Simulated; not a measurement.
# How well the gap of MgIn2O4 (Fd-3m) can be computed, part 2 of 3

Aim: a best estimate of the quasiparticle gap of MgIn2O4 (Fd-3m), with each correction and its cost laid out.

Density functionals, hybrids, G0W0, plane waves, PAW. Known limits of the many-body steps: not at the basis limit; no spin-orbit coupling; coarse k mesh.

So far. Step 5 (PBE0): The gap stands +2.31 eV against LDA. Step 6 (Dielectric tensor): One over ε∞ averages 0.24, near the quarter of exact exchange in PBE0.

In doubt: masses and optical values from hybrid runs of this build are listed as unsure (step 11), which bears on the screening that GW takes from such a start.

**7. G0W0, 4×4×4 mesh, 167 empty bands, screening to 54 eV**

Now the one-shot GW correction: screening in the RPA, then the self-energy of the levels asked for.

This step: G0W0 on LDA, plane waves, PAW.

File input.yaml:

```yaml
crystal:
  lattice:
    - [0.0, 4.529841, 4.529841]
    - [4.529841, 0.0, 4.529841]
    - [4.529841, 4.529841, 0.0]
  atoms:
    - { symbol: Mg, position: [0.75, 0.75, 0.75] }
    - { symbol: Mg, position: [0.5, 0.5, 0.5] }
    - { symbol: In, position: [0.625, 0.125, 0.125] }
    - { symbol: In, position: [0.125, 0.125, 0.125] }
    - { symbol: In, position: [0.125, 0.625, 0.125] }
    - { symbol: In, position: [0.125, 0.125, 0.625] }
    - { symbol: O, position: [0.369122, 0.369122, 0.369122] }
    - { symbol: O, position: [0.357366, 0.880878, 0.880878] }
    - { symbol: O, position: [0.880878, 0.880878, 0.357366] }
    - { symbol: O, position: [0.880878, 0.357366, 0.880878] }
    - { symbol: O, position: [0.369122, 0.369122, 0.892634] }
    - { symbol: O, position: [0.369122, 0.892634, 0.369122] }
    - { symbol: O, position: [0.880878, 0.880878, 0.880878] }
    - { symbol: O, position: [0.892634, 0.369122, 0.369122] }
kpoints:
  mp_grid: { grid: [4, 4, 4] }
hamiltonian:
  xc: lda
scf:
  occupations: { method: fixed }
gw:
  n_empty_bands: 167
  ecut_chi: 54
  qp_bands: [v4, c4]
  qp_kpoints: band_edges
  screening: { model: contour_deformation }
```

On the command line:

```sh
dft run input.yaml --threads 3 --pin off --max-ram 92160MiB --backend cuda --events-out ev --progress --plain --runs-dir out --devices 1 --max-vram 13GiB
```

Numbers of over 12 decimals in the logs are rounded to 6 here.

Log:

```text
GPUs: using 1 of 1 available (devices: 1).
[...]
GPU FFT provider: cuFFT
GPU libraries: cuBLAS 13.8.2, cuFFT 12.4.0, cuSOLVER 12.3.4
Crystal: 14 atoms, lattice volume = 185.900 Å³
Basis set: ecut = 420 eV, 3695 PW (Γ)
Bands: 74, of which v1, the nominal top of the filled ones, is band 60 counted from 1 (59 counted from 0)
Symmetry: 48 space group operations
[...]
k-points: 8 of 64
[...]
7    60      6.4885   -26.2754     4.7392   -21.2909  0.7473     6.2422     6.2432  root
     7    61     11.6376   -14.2666    -3.3631   -19.3482  0.7878    13.4180    13.3562  root ?
     7    62     11.6376   -14.2666    -3.3631   -19.3482  0.7878    13.4180    13.3562  root ?
     7    63     12.6102   -12.7452    -3.6758   -18.1004  0.7894    14.3711    14.2895  root ?
     7    64     12.6102   -12.7452    -3.6758   -18.1004  0.7894    14.3711    14.2895  root ?
[key lines of the parts left out:]
SCF converged after 7 iterations
Free energy (F): -30080.647178 eV
Fermi energy:    6.729504 eV
```

Run time: 17 s. Hardware: 1 × NVIDIA H100 80GB HBM3 (shared by 6 runs) with 3 threads of AMD EPYC 7R13 (Zen 3), shared host; peak memory 1.3 GiB.

This step gave:

```yaml
bands_summed: 227
rpa_eps_infinity_on_this_mesh_eigenvalues: 4.152, 4.152, 4.152
plane_waves_in_the_screening_matrix: 169
g0w0_gap_on_the_mesh: 2.944 eV
k_of_the_valence_top: 0, 0, 0
k_of_the_conduction_bottom: 0, 0, 0
starting_gap_on_the_mesh: 1.694 eV
least_direct_g0w0_gap_on_the_computed_points: 2.944 eV
```

The gap on the mesh goes from 1.69 eV to 2.94 eV, a correction of +1.25 eV. Between the two edge states, bare exchange in place of the xc potential would open the gap by 8.87 eV, and correlation takes back 7.62 eV.

**8. G0W0, 4×4×4 mesh, 473 empty bands, screening to 108 eV**

Another rung: the empty bands reach about as high as the screening cutoff, so the two stay in balance.

input.yaml, as its differences from that of step 7:

```diff
@@ -27,4 +27,4 @@
 gw:
-  n_empty_bands: 167
-  ecut_chi: 54
+  n_empty_bands: 473
+  ecut_chi: 108
   qp_bands: [v4, c4]
```

Log:

```text
GPUs: using 1 of 1 available (devices: 1).
[...]
GPU FFT provider: cuFFT
GPU libraries: cuBLAS 13.8.2, cuFFT 12.4.0, cuSOLVER 12.3.4
Crystal: 14 atoms, lattice volume = 185.900 Å³
Basis set: ecut = 420 eV, 3695 PW (Γ)
Bands: 74, of which v1, the nominal top of the filled ones, is band 60 counted from 1 (59 counted from 0)
Symmetry: 48 space group operations
[...]
k-points: 8 of 64
[...]
0    64     11.9119    -9.7642    -4.1876   -15.2252  0.8154    13.2085    13.1853  root
[...]
7    61     11.6376   -14.2666    -3.6926   -19.3482  0.7813    13.0610    13.0266  root
     7    62     11.6376   -14.2666    -3.6926   -19.3482  0.7813    13.0610    13.0266  root
     7    63     12.6102   -12.7452    -3.9760   -18.1004  0.7835    14.0241    13.9894  root
     7    64     12.6102   -12.7452    -3.9760   -18.1004  0.7835    14.0241    13.9894  root
[key lines of the parts left out:]
SCF converged after 7 iterations
Free energy (F): -30080.647178 eV
Fermi energy:    6.729504 eV
```

Wall time 33 s (1 × NVIDIA H100 80GB HBM3 (shared by 6 runs) with 3 threads); peak memory 1.9 GiB.

Numbers from this step:

- bands summed: 533
- RPA ε∞ on this mesh (eigenvalues): 4.108, 4.108, 4.108
- plane waves in the screening matrix: 459
- G0W0 gap on the mesh: 3.058 eV
- k of the valence top: 0, 0, 0
- k of the conduction bottom: 0, 0, 0
- starting gap on the mesh: 1.694 eV
- least direct G0W0 gap on the computed points: 3.058 eV

Against the run with 4×4×4 mesh, 167 empty bands, screening to 54 eV, the gap moves by +0.11 eV.

**9. G0W0, 4×4×4 mesh, 1019 empty bands, screening to 180 eV**

input.yaml, as its differences from that of step 8:

```diff
@@ -27,4 +27,4 @@
 gw:
-  n_empty_bands: 473
-  ecut_chi: 108
+  n_empty_bands: 1019
+  ecut_chi: 180.0
   qp_bands: [v4, c4]
```

Log:

```text
GPUs: using 1 of 1 available (devices: 1).
[...]
GPU FFT provider: cuFFT
GPU libraries: cuBLAS 13.8.2, cuFFT 12.4.0, cuSOLVER 12.3.4
Crystal: 14 atoms, lattice volume = 185.900 Å³
Basis set: ecut = 420 eV, 3695 PW (Γ)
Bands: 74, of which v1, the nominal top of the filled ones, is band 60 counted from 1 (59 counted from 0)
Symmetry: 48 space group operations
[...]
k-points: 8 of 64
[...]
GPU buffer pool allocated for 91125 grid points (all kernels)
[...]
SCF iter   1: F=—  HF=-30080.823208 eV  |F-HF|=—  |Δ(HF+E_count)|=         —  Δρ=1.92e-2  dr2=6.03e-1  ethr=1.77e-3  ⟨swp⟩=5.0  Hψ=1977  notcnv=0  defer=93
[...]
SCF iter   7: F=-30080.647178 eV  HF=-30080.647178 eV  |F-HF|=4.22e-10  |Δ(HF+E_count)|=   2.08e-7  Δρ=1.93e-6  dr2=7.47e-9  ethr=8.33e-11  ⟨swp⟩=10.5  Hψ=2553  notcnv=0
SCF 1 converged in 7 iterations: F = -30080.647178 eV  dr2 = 7.47e-9
[...]
G₀W₀ screening: q 1/8
[... further progress lines ...]
[...]
SCF converged after 7 iterations
Free energy (F): -30080.647178 eV
[...]
Internal energy: -30080.647178 eV  (E = F + TS)
E sigma→0 (E₀):  -30080.647178 eV
Fermi energy:    6.729504 eV
[...]
--- Band table (eV; the first three rows and the last of 8) ---
  k-point 0: bands = [... 56 lower, 6.6649, 6.7295, 6.7295, 6.7295, 8.4236, 11.9119, 11.9119, 11.9119, ... 10 higher]
  k-point 1: bands = [... 56 lower, 6.3196, 6.6013, 6.6798, 6.6798, 9.4333, 12.0938, 12.3333, 12.3333, ... 10 higher]
  k-point 2: bands = [... 56 lower, 6.1793, 6.4487, 6.6660, 6.6660, 10.7136, 11.3727, 12.8318, 12.8318, ... 10 higher]
  k-point 7: bands = [... 56 lower, 6.0682, 6.0682, 6.4885, 6.4885, 11.6376, 11.6376, 12.6102, 12.6102, ... 10 higher]
[...]
0    57      6.6649   -26.7487     4.2264   -21.7799  0.7381     5.9124     5.9226  root
     0    58      6.7295   -26.7240     4.2128   -21.7694  0.7382     5.9776     5.9877  root
     0    59      6.7295   -26.7240     4.2128   -21.7694  0.7382     5.9776     5.9877  root
     0    60      6.7295   -26.7240     4.2128   -21.7694  0.7382     5.9776     5.9877  root
     0    61      8.4236   -11.3343    -3.1575   -15.2494  0.8155     9.1857     9.1811  root
     0    62     11.9119    -9.7642    -4.3721   -15.2252  0.8144    13.0168    13.0008  root
     0    63     11.9119    -9.7642    -4.3721   -15.2252  0.8144    13.0168    13.0008  root
     0    64     11.9119    -9.7642    -4.3721   -15.2252  0.8144    13.0168    13.0008  root
     1    57      6.3196   -26.0714     4.2176   -21.0839  0.7373     5.5380     5.5496  root
     1    58      6.6013   -26.5334     4.2394   -21.5371  0.7375     5.8337     5.8444  root
     1    59      6.6798   -26.6428     4.2077   -21.6949  0.7380     5.9295     5.9396  root
     1    60      6.6798   -26.6428     4.2077   -21.6949  0.7380     5.9295     5.9396  root
     1    61      9.4333   -13.0142    -3.0215   -16.8642  0.8004    10.2682    10.2619  root
     1    62     12.0938   -12.1645    -4.2807   -17.6164  0.7938    13.2863    13.2651  root
     1    63     12.3333   -11.0634    -4.4373   -16.6686  0.8022    13.5216    13.5012  root
     1    64     12.3333   -11.0634    -4.4373   -16.6686  0.8022    13.5216    13.5012  root
     2    57      6.1793   -25.9483     4.2871   -20.9096  0.7347     5.4167     5.4278  root
     2    58      6.4487   -26.3217     4.2722   -21.2743  0.7366     5.6618     5.6735  root
     2    59      6.6660   -26.5709     4.1966   -21.6370  0.7380     5.9187     5.9287  root
     2    60      6.6660   -26.5709     4.1966   -21.6370  0.7380     5.9187     5.9287  root
     2    61     10.7136   -13.7274    -3.5397   -18.2863  0.7881    11.7465    11.7327  root
     2    62     11.3727   -12.0898    -3.7316   -16.8398  0.7938    12.4070    12.3911  root
     2    63     12.8318   -13.2591    -4.6062   -19.1633  0.7830    14.1608    14.1299  root
     2    64     12.8318   -13.2591    -4.6062   -19.1633  0.7830    14.1608    14.1299  root
[...]
7    57      6.0682   -25.9504     4.3204   -20.8559  0.7342     5.2821     5.2943  root
     7    58      6.0682   -25.9504     4.3204   -20.8559  0.7342     5.2821     5.2943  root
     7    59      6.4885   -26.2754     4.2261   -21.2909  0.7373     5.7192     5.7302  root
     7    60      6.4885   -26.2754     4.2261   -21.2909  0.7373     5.7192     5.7302  root
     7    61     11.6376   -14.2666    -3.9259   -19.3482  0.7784    12.8155    12.7934  root
     7    62     11.6376   -14.2666    -3.9259   -19.3482  0.7784    12.8155    12.7934  root
     7    63     12.6102   -12.7452    -4.1883   -18.1004  0.7815    13.8008    13.7770  root
     7    64     12.6102   -12.7452    -4.1883   -18.1004  0.7815    13.8008    13.7770  root
```

Run time: 66 s. Hardware: 1 × NVIDIA H100 80GB HBM3 (shared by 6 runs) with 3 threads; peak memory 3.7 GiB; 90 s of CPU time.

This step gave:

```
bands summed                                 : 1079
RPA ε∞ on this mesh (eigenvalues)            : 4.073, 4.073, 4.073
plane waves in the screening matrix          : 965
q-points in the mesh                         : 64
G0W0 gap on the mesh                         : 3.193 eV
k of the valence top                         : 0, 0, 0
k of the conduction bottom                   : 0, 0, 0
starting gap on the mesh                     : 1.694 eV
Z at the valence top                         : 0.7382
Z at the conduction bottom                   : 0.8155
least direct G0W0 gap on the computed points : 3.193 eV
```

Against the run with 4×4×4 mesh, 473 empty bands, screening to 108 eV, the gap moves by +0.14 eV.

Limits: finite bands, cutoff and mesh; no spin-orbit coupling. v1 is the top filled band, c1 the lowest empty one. The levels before and after the correction (eV, zero at the valence-band top of each column):

```
           conduction bottom  valence top
Kohn-Sham               1.69         0.00
     G0W0               3.19         0.00
```

```
             level  occupation  energy (eV)
Kohn-Sham     Γ v4           2       -0.065
Kohn-Sham  Γ v3-v1           2        0.000
Kohn-Sham     Γ c1           0        1.694
Kohn-Sham  Γ c2-c4           0        5.182
     G0W0     Γ v4           2       -0.065
     G0W0  Γ v3-v1           2        0.000
     G0W0     Γ c1           0        3.193
     G0W0  Γ c2-c4           0        7.013
```

How the two edges are built up, in eV (the quasiparticle level is the starting level plus Σx plus Σc less Vxc):

```csv
run,edge,start,Σx,Σc,Vxc,Z,QP
227 bands,valence top,6.73,-26.72,4.74,-21.77,0.75,6.52
227 bands,conduction bottom,8.42,-11.33,-2.88,-15.25,0.82,9.46
533 bands,valence top,6.73,-26.72,4.47,-21.77,0.74,6.25
533 bands,conduction bottom,8.42,-11.33,-3.03,-15.25,0.82,9.30
1079 bands,valence top,6.73,-26.72,4.21,-21.77,0.74,5.99
1079 bands,conduction bottom,8.42,-11.33,-3.16,-15.25,0.82,9.18
```

**10. G0W0@LDA, 2×2×2 mesh, 473 empty bands, screening to 108 eV**

Only the mesh changes. It samples the long-range screening, which converges on its own terms. Bands and cutoff differ from the step before, so it is read against an earlier run that matches them.

input.yaml, as its differences from that of step 9:

```diff
@@ -21,3 +21,3 @@
 kpoints:
-  mp_grid: { grid: [4, 4, 4] }
+  mp_grid: { grid: [2, 2, 2] }
 hamiltonian:
@@ -27,4 +27,4 @@
 gw:
-  n_empty_bands: 1019
-  ecut_chi: 180.0
+  n_empty_bands: 473
+  ecut_chi: 108
   qp_bands: [v4, c4]
```

Log:

```text
GPUs: using 1 of 1 available (devices: 1).
[...]
GPU FFT provider: cuFFT
GPU libraries: cuBLAS 13.8.2, cuFFT 12.4.0, cuSOLVER 12.3.4
Crystal: 14 atoms, lattice volume = 185.900 Å³
Basis set: ecut = 420 eV, 3695 PW (Γ)
Bands: 74, of which v1, the nominal top of the filled ones, is band 60 counted from 1 (59 counted from 0)
Symmetry: 48 space group operations
[...]
k-points: 3 of 8
[...]
0    64     11.9174    -9.6715    -4.3639   -15.2046  0.7976    13.1252    13.0866  root
[...]
2    61     11.4828   -13.9220    -3.7176   -18.8859  0.7707    12.7740    12.7291  root
     2    62     11.4828   -13.9220    -3.7176   -18.8859  0.7707    12.7740    12.7291  root
     2    63     12.9939   -13.8883    -4.4274   -19.7820  0.7639    14.5413    14.4602  root
     2    64     12.9939   -13.8883    -4.4274   -19.7820  0.7639    14.5413    14.4602  root
[key lines of the parts left out:]
SCF converged after 7 iterations
Free energy (F): -30080.525477 eV
Fermi energy:    6.749775 eV
```

Wall time 14 s (1 × NVIDIA H100 80GB HBM3 (shared by 6 runs) with 3 threads); peak memory 1.3 GiB.

This step gave:

```
bands summed                                 : 533
RPA ε∞ on this mesh (eigenvalues)            : 4.998, 4.998, 4.998
plane waves in the screening matrix          : 459
G0W0 gap on the mesh                         : 2.969 eV
k of the valence top                         : 0, 0, 0
k of the conduction bottom                   : 0, 0, 0
starting gap on the mesh                     : 1.681 eV
least direct G0W0 gap on the computed points : 2.969 eV
```

Against the run with 4×4×4 mesh, 473 empty bands, screening to 108 eV, the gap moves by −0.09 eV.

**11. G0W0@HSE06, 4×4×4 mesh, 1019 empty bands, screening to 180 eV**

The same correction from a different start measures what one shot leaves open. Bands and cutoff differ from the step before, so it is read against an earlier run that matches them.

This step: G0W0 on HSE06, plane waves, PAW.

input.yaml, as its differences from that of step 10:

```diff
@@ -21,5 +21,5 @@
 kpoints:
-  mp_grid: { grid: [2, 2, 2] }
+  mp_grid: { grid: [4, 4, 4] }
 hamiltonian:
-  xc: lda
+  xc: hse06
 scf:
@@ -27,4 +27,4 @@
 gw:
-  n_empty_bands: 473
-  ecut_chi: 108
+  n_empty_bands: 1019
+  ecut_chi: 180.0
   qp_bands: [v4, c4]
```

Log:

```text
GPUs: using 1 of 1 available (devices: 1).
[...]
GPU FFT provider: cuFFT
GPU libraries: cuBLAS 13.8.2, cuFFT 12.4.0, cuSOLVER 12.3.4
Crystal: 14 atoms, lattice volume = 185.900 Å³
Basis set: ecut = 420 eV, 3695 PW (Γ)
Bands: 74, of which v1, the nominal top of the filled ones, is band 60 counted from 1 (59 counted from 0)
Symmetry: 48 space group operations
[...]
k-points: 8 of 64
[...]
0    63     13.1304    -8.9009    -4.0631   -13.4197  0.8505    13.5874    13.5860  root
     0    64     13.1304    -8.9009    -4.0631   -13.4197  0.8505    13.5874    13.5860  root
[...]
7    61     12.7276   -13.2473    -3.7380   -17.7259  0.8225    13.4725    13.4682  root
     7    62     12.7276   -13.2473    -3.7380   -17.7259  0.8225    13.4725    13.4682  root
     7    63     13.7697   -11.4164    -3.8399   -15.9173  0.8260    14.4344    14.4306  root
     7    64     13.7697   -11.4164    -3.8399   -15.9173  0.8260    14.4344    14.4306  root
[key lines of the parts left out:]
Free energy (F): -30799.308281 eV
Fermi energy:    5.992302 eV
```

Elapsed: 3 min, on 1 × NVIDIA H100 80GB HBM3 (shared by 6 runs) with 3 threads; peak memory 4.3 GiB.

This step gave:

```
bands summed                                 : 1079
RPA ε∞ on this mesh (eigenvalues)            : 3.126, 3.126, 3.126
plane waves in the screening matrix          : 965
G0W0 gap on the mesh                         : 4.003 eV
k of the valence top                         : 0, 0, 0
k of the conduction bottom                   : 0, 0, 0
starting gap on the mesh                     : 3.302 eV
least direct G0W0 gap on the computed points : 4.003 eV
```

Against the run with 4×4×4 mesh, 1019 empty bands, screening to 180 eV on LDA, the gap moves by +0.81 eV, while the start moved by +1.61 eV.

**12. G0W0@LDA, 4×4×4 mesh, 1019 empty bands, screening to 180 eV, plasmon pole**

A plasmon pole stands in for the full frequency dependence of the screening; this run shows what that costs in accuracy.

This step: G0W0 on LDA, plane waves, PAW.

input.yaml, as its differences from that of step 11:

```diff
@@ -23,3 +23,3 @@
 hamiltonian:
-  xc: hse06
+  xc: lda
 scf:
@@ -31,2 +31,2 @@
   qp_kpoints: band_edges
-  screening: { model: contour_deformation }
+  screening: { model: godby_needs }
```

Log:

```text
GPUs: using 1 of 1 available (devices: 1).
[...]
GPU FFT provider: cuFFT
GPU libraries: cuBLAS 13.8.2, cuFFT 12.4.0, cuSOLVER 12.3.4
Crystal: 14 atoms, lattice volume = 185.900 Å³
Basis set: ecut = 420 eV, 3695 PW (Γ)
Bands: 74, of which v1, the nominal top of the filled ones, is band 60 counted from 1 (59 counted from 0)
Symmetry: 48 space group operations
[...]
k-points: 8 of 64
[...]
0    64     11.9119    -9.7642    -4.2717   -15.2252  0.8405    13.1082    13.1013  root
[...]
7    61     11.6376   -14.2666    -3.7538   -19.3482  0.8086    12.9720    12.9655  root
     7    62     11.6376   -14.2666    -3.7538   -19.3482  0.8086    12.9720    12.9655  root
     7    63     12.6102   -12.7452    -4.0289   -18.1004  0.8138    13.9431    13.9363  root
     7    64     12.6102   -12.7452    -4.0289   -18.1004  0.8138    13.9431    13.9363  root
[key lines of the parts left out:]
SCF converged after 7 iterations
Free energy (F): -30080.647178 eV
Fermi energy:    6.729504 eV
```

Wall time 1.9 min (1 × NVIDIA H100 80GB HBM3 (shared by 6 runs) with 3 threads); peak memory 9.3 GiB.

This step gave:

```yaml
bands_summed: 1079
plasmon_pole_fit_frequency: 29.83 eV
rpa_eps_infinity_on_this_mesh_eigenvalues: 4.073, 4.073, 4.073
plane_waves_in_the_screening_matrix: 965
g0w0_gap_on_the_mesh: 3.182 eV
k_of_the_valence_top: 0, 0, 0
k_of_the_conduction_bottom: 0, 0, 0
starting_gap_on_the_mesh: 1.694 eV
least_direct_g0w0_gap_on_the_computed_points: 3.182 eV
```

Against the run with 4×4×4 mesh, 1019 empty bands, screening to 180 eV, the gap moves by −0.012 eV.

(Continued in part 3 of 3.)

[Paths, hosts, dates, memory and timing lines, banners, echoed tables and standing remarks are left out of the program output.]

[Logs are printed without paths, hosts, clocks, repeated set-up lines and the standing remarks that a program may print on its own settings, such as how far it seeks lower states.]

[Runs of the session that timed out or met a known fault of the program may be left out.]

[Cells called generated may have been cut or substituted from an entry of the Crystallography Open Database or the Materials Project.]

[Hosts, paths, dates, database ids (printed as entryN), source tags and the programs' standing remarks are cut or masked in the printed files.]
